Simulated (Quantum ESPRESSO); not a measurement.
# Angle-resolved view of the (100) face of fcc Al (10-atom slab), part 3 of 6

Aim: the bands that angle-resolved photoemission would see on the (100) face of fcc Al (10-atom slab), and the vacuum level.

From the literature, measured:
- Work function, clean Al(100): 4.41 eV (quoted literature experimental value). Quoted in “Microstructure, Corrosion and Mechanical Properties of TiC Particles/Al-5Mg Composite Fillers for Tungsten Arc Welding of 5083 Aluminum Alloy”, 2019, pmc:6766326.
- Band energy, surface-state band bottom at Gamma-bar, energy below Fermi level: 2.76 eV (angle-resolved UPS (He I); sputtered and annealed clean single-crystal surface; Band bottom from a parabolic fit to the photoemission dispersion; Table II credits the experimental values to ref. 10). Quoted in “Theoretical analysis of the electronic structure of the stable and metastable c(2x2) phases of Na on Al(001): Comparison with angle-resolved ultra-violet photoemission spectra”, 1998, arxiv:cond-mat/9808012.

Quantum ESPRESSO 7.5; DFT, PBEsol, plane waves, ultrasoft GBRV pseudopotentials, scalar-relativistic.

So far, work function, upper face (eV): step 4 (planar potential and vacuum level) 4.36.

### 5. Projected DOS and spectra

projwfc.x splits the states by atom and shell, which the spectra need, since each shell has its own cross section.

The input, projwfc.in:

```
&projwfc
  prefix = 'pes'
  outdir = './tmp'
  filpdos = 'pes'
  ngauss = 0
  degauss = 0.01102
  DeltaE = 0.05
  Emin = -26.7
  Emax = 15.3
/
```

Launch:

```console
$ OMP_NUM_THREADS=1 mpirun -n 4 projwfc.x -in projwfc.in > projwfc.out
```

Output:

```text
[banner, memory and clock lines left out]
Program PROJWFC v.7.5 starts

          URL

     ./tmp/pes.save/

     IMPORTANT: XC functional enforced from input :
     Exchange-correlation= PBESOL
                           (   1   4  10   8   0   0   0)
     Any further DFT definition will be discarded
     Please, verify this is what you really want

     negative rho (up, down):  1.637E-04 0.000E+00

     Gaussian broadening (read from input): ngauss,degauss=   0    0.011020

     Calling projwave ....
     one sub-group per band group will be used

     linear algebra parallelized on   4 procs

  Problem Sizes
  natomwfc =           40
  nx       =           20
  nbnd     =           26
  nkstot   =           36
  npwx     =         1931
  nkb      =           90

     Atomic states used for projection
     (read from pseudopotential files):

     state #   1: atom   1 (Al ), wfc  1 (l=0 m= 1)
     state #   2: atom   1 (Al ), wfc  2 (l=1 m= 1)
     state #   3: atom   1 (Al ), wfc  2 (l=1 m= 2)
     state #   4: atom   1 (Al ), wfc  2 (l=1 m= 3)
     state #   5: atom   2 (Al ), wfc  1 (l=0 m= 1)
     state #   6: atom   2 (Al ), wfc  2 (l=1 m= 1)
     state #   7: atom   2 (Al ), wfc  2 (l=1 m= 2)
     state #   8: atom   2 (Al ), wfc  2 (l=1 m= 3)
     state #   9: atom   3 (Al ), wfc  1 (l=0 m= 1)
     state #  10: atom   3 (Al ), wfc  2 (l=1 m= 1)
     state #  11: atom   3 (Al ), wfc  2 (l=1 m= 2)
     state #  12: atom   3 (Al ), wfc  2 (l=1 m= 3)
     state #  13: atom   4 (Al ), wfc  1 (l=0 m= 1)
     state #  14: atom   4 (Al ), wfc  2 (l=1 m= 1)
     state #  15: atom   4 (Al ), wfc  2 (l=1 m= 2)
     state #  16: atom   4 (Al ), wfc  2 (l=1 m= 3)
[...]
state #  33: atom   9 (Al ), wfc  1 (l=0 m= 1)
     state #  34: atom   9 (Al ), wfc  2 (l=1 m= 1)
     state #  35: atom   9 (Al ), wfc  2 (l=1 m= 2)
     state #  36: atom   9 (Al ), wfc  2 (l=1 m= 3)
     state #  37: atom  10 (Al ), wfc  1 (l=0 m= 1)
     state #  38: atom  10 (Al ), wfc  2 (l=1 m= 1)
     state #  39: atom  10 (Al ), wfc  2 (l=1 m= 2)
     state #  40: atom  10 (Al ), wfc  2 (l=1 m= 3)

 k =   0.0000000000  0.0000000000  0.0000000000
==== e(   1) =    -7.66924 eV ====
     psi = 0.181*[#  17]+0.181*[#  21]+0.143*[#  13]+0.143*[#  25]+0.089*[#   9]
          +0.089*[#  29]+0.041*[#   5]+0.041*[#  33]+0.011*[#   1]+0.011*[#  37]
          +0.010*[#   6]+0.010*[#  34]+0.009*[#  10]+0.009*[#  30]+0.007*[#   2]
          +0.007*[#  38]+0.005*[#  14]+0.005*[#  26]
    |psi|^2 = 0.994
==== e(   2) =    -7.39027 eV ====
     psi = 0.144*[#   9]+0.144*[#  29]+0.110*[#   5]+0.110*[#  33]+0.090*[#  13]
          +0.090*[#  25]+0.052*[#  18]+0.052*[#  22]+0.037*[#   1]+0.037*[#  37]
          +0.021*[#  14]+0.021*[#  26]+0.020*[#   2]+0.020*[#  38]+0.013*[#  17]
          +0.013*[#  21]+0.010*[#   6]+0.010*[#  34]
    |psi|^2 = 0.994
==== e(   3) =    -6.98558 eV ====
     psi = 0.126*[#   5]+0.126*[#  33]+0.084*[#  14]+0.084*[#  26]+0.076*[#  17]
          +0.076*[#  21]+0.062*[#   1]+0.062*[#  37]+0.054*[#   9]+0.054*[#  29]
          +0.051*[#  10]+0.051*[#  30]+0.025*[#   2]+0.025*[#  38]+0.017*[#  18]
          +0.017*[#  22]+0.002*[#  13]+0.002*[#  25]
    |psi|^2 = 0.994
==== e(   4) =    -6.41281 eV ====
     psi = 0.111*[#  10]+0.111*[#  30]+0.082*[#   5]+0.082*[#  33]+0.077*[#   1]
          +0.077*[#  37]+0.075*[#  13]+0.075*[#  25]+0.070*[#  18]+0.070*[#  22]
          +0.029*[#   6]+0.029*[#  34]+0.026*[#  17]+0.026*[#  21]+0.018*[#   2]
          +0.018*[#  38]+0.008*[#  14]+0.008*[#  26]
    |psi|^2 = 0.994
==== e(   5) =    -5.68828 eV ====
     psi = 0.100*[#   6]+0.100*[#  34]+0.087*[#   1]+0.087*[#  37]+0.067*[#  14]
          +0.067*[#  26]+0.055*[#  18]+0.055*[#  22]+0.047*[#  10]+0.047*[#  30]
          +0.042*[#   9]+0.042*[#  29]+0.035*[#  17]+0.035*[#  21]+0.029*[#   5]
          +0.029*[#  33]+0.028*[#  13]+0.028*[#  25]+0.007*[#   2]+0.007*[#  38]

    |psi|^2 = 0.994
==== e(   6) =    -4.81870 eV ====
     psi = 0.146*[#   6]+0.146*[#  34]+0.101*[#  14]+0.101*[#  26]+0.093*[#   1]
          +0.093*[#  37]+0.056*[#   9]+0.056*[#  29]+0.048*[#  18]+0.048*[#  22]
          +0.037*[#  17]+0.037*[#  21]+0.011*[#  13]+0.011*[#  25]+0.004*[#  10]
          +0.004*[#  30]+0.001*[#   5]+0.001*[#  33]
    |psi|^2 = 0.995
==== e(   7) =    -3.80969 eV ====
     psi = 0.116*[#   6]+0.116*[#  34]+0.096*[#  18]+0.096*[#  22]+0.095*[#   1]
          +0.095*[#  37]+0.090*[#  10]+0.090*[#  30]+0.058*[#  13]+0.058*[#  25]
          +0.013*[#   9]+0.013*[#  29]+0.013*[#  17]+0.013*[#  21]+0.009*[#   5]
          +0.009*[#  33]+0.006*[#   2]+0.006*[#  38]
    |psi|^2 = 0.994
==== e(   8) =    -2.66349 eV ====
     psi = 0.111*[#  10]+0.111*[#  30]+0.108*[#  14]+0.108*[#  26]+0.091*[#   1]
          +0.091*[#  37]+0.047*[#  17]+0.047*[#  21]+0.042*[#   6]+0.042*[#  34]
[...]
|psi|^2 = 0.992
==== e(   9) =    -1.39528 eV ====
     psi = 0.125*[#  18]+0.125*[#  22]+0.081*[#   1]+0.081*[#  37]+0.080*[#  14]
[...]
+0.020*[#  30]+0.003*[#  17]+0.003*[#  21]
    |psi|^2 = 0.984
==== e(  10) =     0.06791 eV ====
     psi = 0.170*[#   2]+0.170*[#  38]+0.078*[#   1]+0.078*[#  37]+0.042*[#   9]
[...]
|psi|^2 = 0.962
==== e(  11) =     0.86955 eV ====
     psi = 0.173*[#   2]+0.173*[#  38]+0.077*[#  10]+0.077*[#  30]+0.065*[#  18]
[...]
+0.003*[#  33]
    |psi|^2 = 0.984
==== e(  12) =     2.94111 eV ====
     psi = 0.115*[#   2]+0.115*[#  38]+0.099*[#  17]+0.099*[#  21]+0.085*[#  13]
[...]
|psi|^2 = 0.876
==== e(  13) =     4.43487 eV ====
     psi = 0.127*[#   2]+0.127*[#  38]+0.098*[#   5]+0.098*[#  33]+0.072*[#   9]
[...]
+0.004*[#  37]+0.002*[#   6]+0.002*[#  34]
    |psi|^2 = 0.831
==== e(  14) =     5.88390 eV ====
     psi = 0.104*[#   2]+0.104*[#  38]+0.101*[#   5]+0.101*[#  33]+0.055*[#  17]
[...]
|psi|^2 = 0.728
==== e(  15) =     6.93429 eV ====
     psi = 0.040*[#   2]+0.040*[#  38]+0.037*[#   6]+0.037*[#  34]+0.025*[#  13]
[...]
+0.007*[#  21]+0.003*[#  10]+0.003*[#  30]
    |psi|^2 = 0.374
==== e(  16) =     7.85111 eV ====
     psi = 0.031*[#   9]+0.031*[#  29]+0.019*[#  17]+0.019*[#  21]+0.017*[#   6]
[...]
+0.004*[#  22]+0.003*[#   5]+0.003*[#  33]
    |psi|^2 = 0.205
[...]
+0.007*[#  21]+0.005*[#   9]+0.005*[#  29]
[...]
k =   0.0000000000  0.0714285714  0.0000000000
[...]
+0.002*[#   7]+0.002*[#   8]+0.002*[#  35]+0.002*[#  36]
[...]
+0.002*[#   3]+0.002*[#   4]+0.002*[#  39]+0.002*[#  40]
[...]
+0.002*[#  31]+0.002*[#  32]+0.002*[#  13]+0.002*[#  25]
[...]
+0.001*[#  19]+0.001*[#  20]+0.001*[#  23]+0.001*[#  24]
[...]
+0.001*[#  36]
[...]
+0.001*[#  20]+0.001*[#  23]+0.001*[#  24]
[...]
+0.001*[#  28]
[...]
+0.001*[#  20]+0.001*[#  23]+0.001*[#  24]
[...]
+0.001*[#  32]
[...]
+0.002*[#  39]+0.002*[#  40]+0.001*[#  18]+0.001*[#  22]
[...]
+0.001*[#  36]
[...]
+0.003*[#  20]+0.003*[#  23]+0.003*[#  24]
[...]
+0.002*[#  40]+0.001*[#   5]+0.001*[#  33]
[...]
+0.005*[#  33]+0.002*[#  17]+0.002*[#  21]
[...]
+0.002*[#  35]+0.002*[#  36]
[...]
+0.002*[#   1]+0.002*[#  17]+0.002*[#  21]+0.002*[#  37]
[...]
+0.003*[#  10]+0.003*[#  30]+0.002*[#   9]+0.002*[#  29]
[...]
+0.009*[#  27]+0.009*[#  28]+0.004*[#  13]+0.004*[#  25]
[...]
+0.001*[#  34]
[...]
k =   0.0000000000  0.1428571429  0.0000000000
[...]
+0.008*[#  31]+0.008*[#  32]+0.002*[#  13]+0.002*[#  25]
[...]
+0.004*[#  19]+0.004*[#  20]+0.004*[#  23]+0.004*[#  24]
[...]
+0.001*[#  27]+0.001*[#  28]
[...]
+0.001*[#  23]+0.001*[#  24]+0.001*[#  31]+0.001*[#  32]
[...]
+0.003*[#  35]+0.003*[#  36]
[...]
+0.002*[#  15]+0.002*[#  16]+0.002*[#  27]+0.002*[#  28]
[...]
+0.001*[#  37]
[...]
+0.002*[#  26]
[...]
+0.001*[#  14]+0.001*[#  26]+0.001*[#  10]+0.001*[#  30]
[...]
+0.012*[#   1]+0.012*[#  37]+0.008*[#  17]+0.008*[#  21]
[...]
+0.001*[#  36]
[...]
+0.009*[#  27]+0.009*[#  28]+0.008*[#  13]+0.008*[#  25]
[...]
+0.002*[#  24]
[...]
+0.001*[#  24]
[...]
+0.003*[#  18]+0.003*[#  22]+0.001*[#  10]+0.001*[#  30]
[...]
k =   0.0000000000  0.2142857143  0.0000000000
[...]
+0.002*[#  27]+0.002*[#  28]
[...]
+0.001*[#  28]
[...]
+0.001*[#  40]
[...]
+0.002*[#   2]+0.002*[#  38]
[...]
+0.001*[#  28]
[...]
+0.002*[#  28]
[...]
+0.001*[#  29]
[...]
k =   0.0000000000  0.2857142857  0.0000000000
[...]
+0.003*[#  27]+0.003*[#  28]
[...]
+0.001*[#  18]+0.001*[#  22]
[...]
k =   0.0000000000  0.3571428571  0.0000000000
[...]
+0.002*[#   5]+0.002*[#  33]
[...]
+0.001*[#   2]+0.001*[#  38]
[...]
+0.002*[#  35]+0.002*[#  36]
[...]
+0.001*[#   3]+0.001*[#   4]+0.001*[#  39]+0.001*[#  40]
[...]
+0.003*[#  14]+0.003*[#  26]
[...]
+0.001*[#  17]+0.001*[#  21]
[...]
k =   0.0000000000  0.4285714286  0.0000000000
[...]
+0.006*[#   6]+0.006*[#  34]+0.002*[#  14]+0.002*[#  26]
[...]
+0.005*[#  17]+0.005*[#  21]+0.001*[#   2]+0.001*[#  38]
[...]
+0.001*[#   7]+0.001*[#   8]+0.001*[#  35]+0.001*[#  36]
[...]
+0.008*[#  22]+0.002*[#  10]+0.002*[#  30]
[...]
+0.001*[#   5]+0.001*[#  33]
[...]
+0.004*[#  36]+0.002*[#   2]+0.002*[#  38]
[...]
+0.001*[#  12]+0.001*[#  31]+0.001*[#  32]
[...]
+
[... cut ...]
.061*[#   9]+0.061*[#  29]+0.045*[#   3]
[...]
+0.002*[#  10]+0.002*[#  30]
[...]
+0.002*[#  37]
[...]
+0.002*[#  37]
[...]
+0.005*[#  36]+0.002*[#   6]+0.002*[#  34]
[...]
+0.005*[#  36]+0.002*[#   6]+0.002*[#  34]
[...]
+0.003*[#  24]
[...]
+0.003*[#  24]
[...]
+0.002*[#  18]+0.002*[#  22]
[...]
+0.002*[#  18]+0.002*[#  22]
[...]
k =   0.3571428571  0.3571428571  0.0000000000
[...]
+0.001*[#  38]
[...]
+0.003*[#  26]+0.003*[#   6]+0.003*[#  34]
[...]
+0.001*[#  25]+0.001*[#  27]+0.001*[#  28]
[...]
+0.006*[#   6]+0.006*[#  34]+0.002*[#  14]+0.002*[#  26]
[...]
+0.002*[#  10]+0.002*[#  30]+0.001*[#   2]+0.001*[#  38]
[...]
+0.008*[#  36]
[...]
==== e(  11) =     1.83594 eV ====
     psi = 0.099*[#   7]+0.099*[#   8]+0.099*[#  35]+0.099*[#  36]+0.071*[#  19]
[...]
|psi|^2 = 0.991
==== e(  12) =     2.36755 eV ====
     psi = 0.086*[#  15]+0.086*[#  16]+0.086*[#  27]+0.086*[#  28]+0.079*[#   7]
[...]
+0.031*[#  24]
    |psi|^2 = 0.986
==== e(  13) =     2.55406 eV ====
     psi = 0.129*[#  17]+0.129*[#  21]+0.098*[#  13]+0.098*[#  25]+0.056*[#   9]
[...]
+0.002*[#   6]+0.002*[#  34]+0.001*[#   1]+0.001*[#  37]
    |psi|^2 = 0.914
==== e(  14) =     2.72143 eV ====
     psi = 0.060*[#  18]+0.060*[#  22]+0.042*[#   9]+0.042*[#  29]+0.037*[#  11]
[...]
+0.003*[#  24]+0.002*[#   6]+0.002*[#  34]
    |psi|^2 = 0.931
==== e(  15) =     3.04403 eV ====
     psi = 0.069*[#   3]+0.069*[#   4]+0.069*[#  39]+0.069*[#  40]+0.060*[#  11]
[...]
|psi|^2 = 0.978
==== e(  16) =     3.10254 eV ====
     psi = 0.116*[#   9]+0.116*[#  29]+0.107*[#   5]+0.107*[#  33]+0.066*[#  13]
[...]
|psi|^2 = 0.951
==== e(  17) =     3.26241 eV ====
     psi = 0.143*[#   5]+0.143*[#  33]+0.109*[#  17]+0.109*[#  21]+0.065*[#   9]
[...]
+0.005*[#  23]+0.005*[#  24]+0.004*[#   3]+0.004*[#   4]+0.004*[#  13]
          +0.004*[#  25]+0.004*[#  39]+0.004*[#  40]+0.004*[#  11]+0.004*[#  12]
          +0.004*[#  31]+0.004*[#  32]+0.003*[#  18]+0.003*[#  22]
    |psi|^2 = 0.900
==== e(  18) =     3.80567 eV ====
     psi = 0.122*[#  13]+0.122*[#  25]+0.093*[#   5]+0.093*[#  33]+0.071*[#   1]
          +0.071*[#  37]+0.045*[#  10]+0.045*[#  30]+0.042*[#  17]+0.042*[#  21]
          +0.018*[#  18]+0.018*[#  22]+0.009*[#   6]+0.009*[#  34]+0.008*[#   2]
          +0.008*[#  38]+0.007*[#   3]+0.007*[#   4]+0.007*[#  39]+0.007*[#  40]
          +0.006*[#   7]+0.006*[#   8]+0.006*[#  35]+0.006*[#  36]+0.005*[#  14]
          +0.005*[#  26]+0.004*[#  15]+0.004*[#  16]+0.004*[#  27]+0.004*[#  28]
          +0.002*[#   9]+0.002*[#  29]+0.001*[#  19]+0.001*[#  20]+0.001*[#  23]
          +0.001*[#  24]
    |psi|^2 = 0.902
==== e(  19) =     3.85766 eV ==
```

Run time: 1.5 s. Hardware: 4 MPI ranks of Arm Neoverse V1, shared host; 6.1 s of CPU time.

This step gave:

```yaml
zero_of_energy: Fermi level
share_of_occupied_states_in_no_projected_shell: 0.0148 of the occupied states in the window
dos_at_the_fermi_level: 5.077 states/eV/cell
```

The DOS has structure finer than the step of the table below, so its rows give means over 0.25 eV, whole bins alone (the curve runs from -11.4 to 1.00 eV). Peaks (eV: height): total -4.498: 4.05, -3.098: 4.03, -2.398: 5.18, -1.698: 4.74, -0.698: 4.26, -0.098: 5.41, 0.602: 4.76; Al 3p -4.898: 2.29, -4.498: 2.68, -3.098: 2.70, -2.398: 3.46, -1.698: 3.29, -0.698: 2.94, -0.198: 3.65; Al 3s -4.498: 1.34, -3.698: 1.33, -3.098: 1.27, -2.398: 1.64, -1.698: 1.36, -0.098: 1.55, 0.602: 1.46.

The DOS by E, zero at the Fermi level; means over each step; values in states/eV/cell:

```
E (eV)    total   Al 3p    Al 3s
-11.25  0.00874  9.5e-4  0.00774
-11.00    0.156  0.0248    0.130
-10.75    0.447   0.113    0.331
-10.50    0.691   0.235    0.452
-10.25    0.920   0.387    0.526
-10.00     1.06   0.503    0.549
 -9.75     1.15   0.592    0.554
 -9.50     1.40   0.771    0.625
 -9.25     1.50   0.863    0.633
 -9.00     1.42   0.839    0.573
 -8.75     1.82    1.10    0.705
 -8.50     1.83    1.14    0.681
 -8.25     1.76    1.10    0.643
 -8.00     2.16    1.37    0.776
 -7.75     1.90    1.23    0.665
 -7.50     2.24    1.45    0.778
 -7.25     2.47    1.61    0.844
 -7.00     2.13    1.40    0.724
 -6.75     2.41    1.58    0.820
 -6.50     2.64    1.74    0.891
 -6.25     2.61    1.74    0.860
 -6.00     2.59    1.73    0.850
 -5.75     2.94    1.92     1.00
 -5.50     2.78    1.84    0.921
 -5.25     2.73    1.83    0.873
 -5.00     3.17    2.15     1.01
 -4.75     2.86    1.90    0.931
 -4.50     3.63    2.40     1.19
 -4.25     3.24    2.21     1.01
 -4.00     2.60    1.78    0.795
 -3.75     3.65    2.39     1.23
 -3.50     3.55    2.40     1.12
 -3.25     3.62    2.46     1.11
 -3.00     3.66    2.42     1.18
 -2.75     3.47    2.37     1.05
 -2.50     4.44    2.99     1.38
 -2.25     3.94    2.78     1.10
 -2.00     3.33    2.53    0.743
 -1.75     4.18    2.96     1.14
 -1.50     4.47    3.08     1.29
 -1.25     3.90    2.69     1.12
 -1.00     3.80    2.67     1.03
 -0.75     3.91    2.70     1.07
 -0.50     3.28    2.21    0.927
 -0.25     4.81    3.24     1.36
  0.00     4.93    3.28     1.41
  0.25     3.92    2.71     1.02
  0.50     4.55    2.93     1.36
  0.75     4.08    2.54     1.27
```

Sums over each group's atoms; a table of it gives point samples, which can step over narrow peaks. The DOS of the group by E, zero at the Fermi level; 7 of 10 lines; values in states/eV:

```
E (eV)  other layers: Al 3p  other layers: Al 3s  middle: Al 3p  layer 3: Al 3p  layer 2: Al 3p  layer 1: Al 3p  middle: Al 3s
-11.35               1.2e-5               1.2e-4         2.2e-6          2.9e-6          3.0e-6          1.9e-6         9.9e-5
-10.95               0.0169               0.0826        0.00902         0.00371         0.00294         0.00167         0.0685
-10.35                0.150                0.233         0.0746          0.0325          0.0221          0.0154         0.0841
 -9.95                0.274                0.259          0.116          0.0630          0.0429          0.0279          0.123
 -9.35                0.420                0.333          0.223           0.111          0.0766          0.0466          0.152
 -8.95                0.421                0.299          0.161           0.103           0.100          0.0499         0.0880
 -8.35                0.551                0.329          0.203           0.131            0.12          0.0576          0.102
 -7.95                0.702                0.373          0.309           0.129           0.187          0.0858          0.170
 -7.35                0.885                0.464          0.362           0.165           0.204           0.112          0.177
 -6.95                0.671                0.360          0.291           0.153           0.186          0.0779          0.127
 -6.55                0.875                0.455          0.404           0.172           0.221           0.123          0.186
 -5.95                0.920                0.451          0.297           0.207           0.215           0.130          0.144
 -5.55                0.939                0.463          0.400           0.217           0.222           0.137          0.201
 -4.95                 1.13                0.534          0.446           0.247           0.236           0.154          0.184
 -4.55                 1.14                0.569          0.512           0.241           0.224           0.203          0.220
 -3.95                0.872                0.428          0.379           0.150           0.175           0.161          0.103
 -3.55                 1.23                0.589          0.549           0.269           0.220           0.204          0.216
 -3.15                 1.36                0.630          0.529           0.265           0.265           0.264          0.202
 -2.55                 1.41                0.649           0.55           0.273           0.267           0.311          0.215
 -2.15                 1.26                0.408          0.478           0.228           0.245           0.284          0.143
 -1.55                 1.57                0.650          0.569           0.307           0.293           0.401          0.239
 -1.15                 1.31                0.553          0.501           0.248           0.262           0.326          0.164
 -0.55                 1.06                0.447          0.416           0.189           0.201           0.284          0.178
 -0.15                 1.84                0.749          0.708           0.305           0.280           0.491          0.306
  0.05                 1.62                0.668          0.513           0.318           0.248            0.41          0.282
  0.45                 1.42                0.650          0.544           0.273           0.292           0.389          0.302
  0.85                 1.21                0.585          0.430           0.225           0.194           0.349          0.229
```

This run's widths, added to any smearing of the DOS itself: Gaussian 0.1 eV, Lorentzian 0.1 eV. Table of intensity by binding energy, zero at the Fermi level; values in % of the maximum within 13 eV:

```
binding energy (eV)  21.2 eV  40.8 eV  150 eV  1486.7 eV  9251.7 eV
               -1.0     1.20     1.20    1.23       1.21       1.20
               -0.5     2.68     2.69    2.75       2.70       2.68
                0.0     52.8     52.1    53.6       53.5       53.5
                0.5     64.6     65.4    67.0       65.1       64.7
                1.0     75.2     80.0    80.8       74.7       73.3
                1.5     89.3     91.3    92.5       89.3       88.4
                2.0     61.5     68.5    70.6       60.1       56.9
                2.5     94.5     94.3    94.3       94.4       94.4
                3.0     81.1     77.5    78.5       81.8       82.5
                3.5     77.5     73.1    75.0       78.4       78.8
                4.0     58.1     56.6    57.5       58.3       58.2
                4.5     81.3     76.2    77.5       82.3       83.2
                5.0     68.9     64.3    66.2       69.7       70.2
                5.5     63.6     59.3    60.3       64.4       65.2
                6.0     58.7     54.5    55.8       59.5       60.2
                6.5     59.4     53.7    55.5       60.8       61.9
                7.0     50.4     45.7    46.9       51.4       52.4
                7.5     51.7     45.8    47.4       53.1       54.4
                8.0     51.4     45.3    46.5       52.8       54.2
                8.5     44.4     37.3    38.9       46.1       47.8
                9.0     37.3     30.8    31.6       38.8       40.6
                9.5     38.7     29.7    30.8       41.0       43.6
               10.0     32.0     22.4    23.4       34.5       37.5
               10.5     25.1     15.3    16.1       27.8       31.0
               11.0     7.71     4.10    4.47       8.80       10.0
```

(Continued in part 4 of 6.)

[Logs are printed without paths, hosts, clocks, repeated set-up lines and the standing remarks that a program may print on its own settings, such as how far it seeks lower states.]

[Hosts, paths, dates, database ids (printed as entryN), source tags and the programs' standing remarks are cut or masked in the printed files.]

[Maps of the electrostatic potential energy from the unnamed code leave out the sawtooth potential of an applied field or a dipole correction, so their vacuum need not be flat; work functions include it.]
